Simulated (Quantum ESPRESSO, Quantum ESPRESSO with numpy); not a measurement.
## BP: gap against imposed strain, fitted and tested on a withheld row

System: BP, 1 B and 1 P in the cell. From the study “BP under uniaxial strain along [110]”.

Method: DFT PBE, scalar-relativistic, plane waves, GBRV ultrasoft pseudopotentials (Quantum ESPRESSO 7.5). Settings shared by all rows: cutoff 40 Ry, 8×8×8 k-mesh. Under compression the gap changes by -113 meV for each per cent of compression (line through 5 points, worst residual 2 meV). Under tension the gap changes by -109 meV for each per cent of tension (line through 5 points, worst residual 3 meV). The strain splits the valence top: the next level lies 89 meV below it at -1 % and 28 meV below it at +1 %. Without spin–orbit coupling, spacings that are not well above its splitting, and the hole masses, are not those of the real crystal. Semilocal functionals usually give gaps that are too small, and light masses that are too light along with them.

Strain along [110] imposed, the two axes across it free; first free axis [1-10], second [001].

The table, with one value held back:

| imposed strain | gap (eV) |
| --- | --- |
| -0.02 | 1.0298 |
| -0.015 | 1.0894 |
| -0.01 | 1.1469 |
| -0.005 | 1.2024 |
| 0 | 1.2558 |
| 0.005 | 1.2066 |
| 0.01 | ? |
| 0.015 | 1.0972 |
| 0.02 | 1.0379 |

Choose a law, fit it, and give the withheld gap (imposed strain = 0.01).

**Law.** Strain of this kind splits degenerate edges, and another branch bounds the gap on each side of zero, so two straight lines meet in a kink at x = 0, where x is the imposed strain. In symbols, E_g = c0 + c1 min(x, 0) + c2 max(x, 0), with gap in eV.

**Fit.** Least squares on 8 rows gives c0 = 1.25918, c1 = 11.3881 and c2 = -10.9512.

| imposed strain | computed | fit | computed − fit |
| --- | --- | --- | --- |
| -0.02 | 1.0298 | 1.03142 | -0.00162 |
| -0.015 | 1.0894 | 1.08836 | 0.00104 |
| -0.01 | 1.1469 | 1.14530 | 0.00160 |
| -0.005 | 1.2024 | 1.20224 | 0.00016 |
| 0 | 1.2558 | 1.25918 | -0.00338 |
| 0.005 | 1.2066 | 1.20442 | 0.00218 |
| 0.015 | 1.0972 | 1.09491 | 0.00229 |
| 0.02 | 1.0379 | 1.04016 | -0.00226 |

The gap moves by -114 meV for each per cent of compression and by -110 meV for each per cent of tension.

**Prediction.** At imposed strain = 0.01 the law predicts 1.14967 eV. The computed value is 1.1536 eV, 0.00393 above the prediction (0.3 % of it). The row lies between fitted rows, so this is an interpolation. The miss is 1.9 times the rms residual of the fit, 0.00202.

Measured cost of this study's runs, whether or not they are used above (Quantum ESPRESSO's pw.x, PBE, BP, 2 atoms, cutoff 40 Ry), all on 4 MPI ranks of Arm Neoverse V2, shared host:

| run | k-mesh | dense mesh | runs | wall time |
| --- | --- | --- | --- | --- |
| SCF | 6×6×6 | – | 1 | 1.2 s |
| cell relaxation | 8×8×8 | – | 1 | 4.3 s |
| SCF | 8×8×8 | – | 2 | 1.6 to 1.7 s each |
| states at fixed density | 16×16×16 | 16×16×16 | 1 | 6.7 s |
| bands at fixed density | – | – | 33 | 1.6 to 7.3 s each |
| relaxation of atoms | 8×8×8 | – | 12 | 4.6 to 5.5 s each |
| states at fixed density | 8×8×8 | 8×8×8 | 8 | 4.5 to 4.8 s each |

Each time is that of one step. Some steps read the files of earlier runs, which need not all be listed here.

[Hosts, paths, dates, database ids (printed as entryN), source tags and the programs' standing remarks are cut or masked in the printed files.]
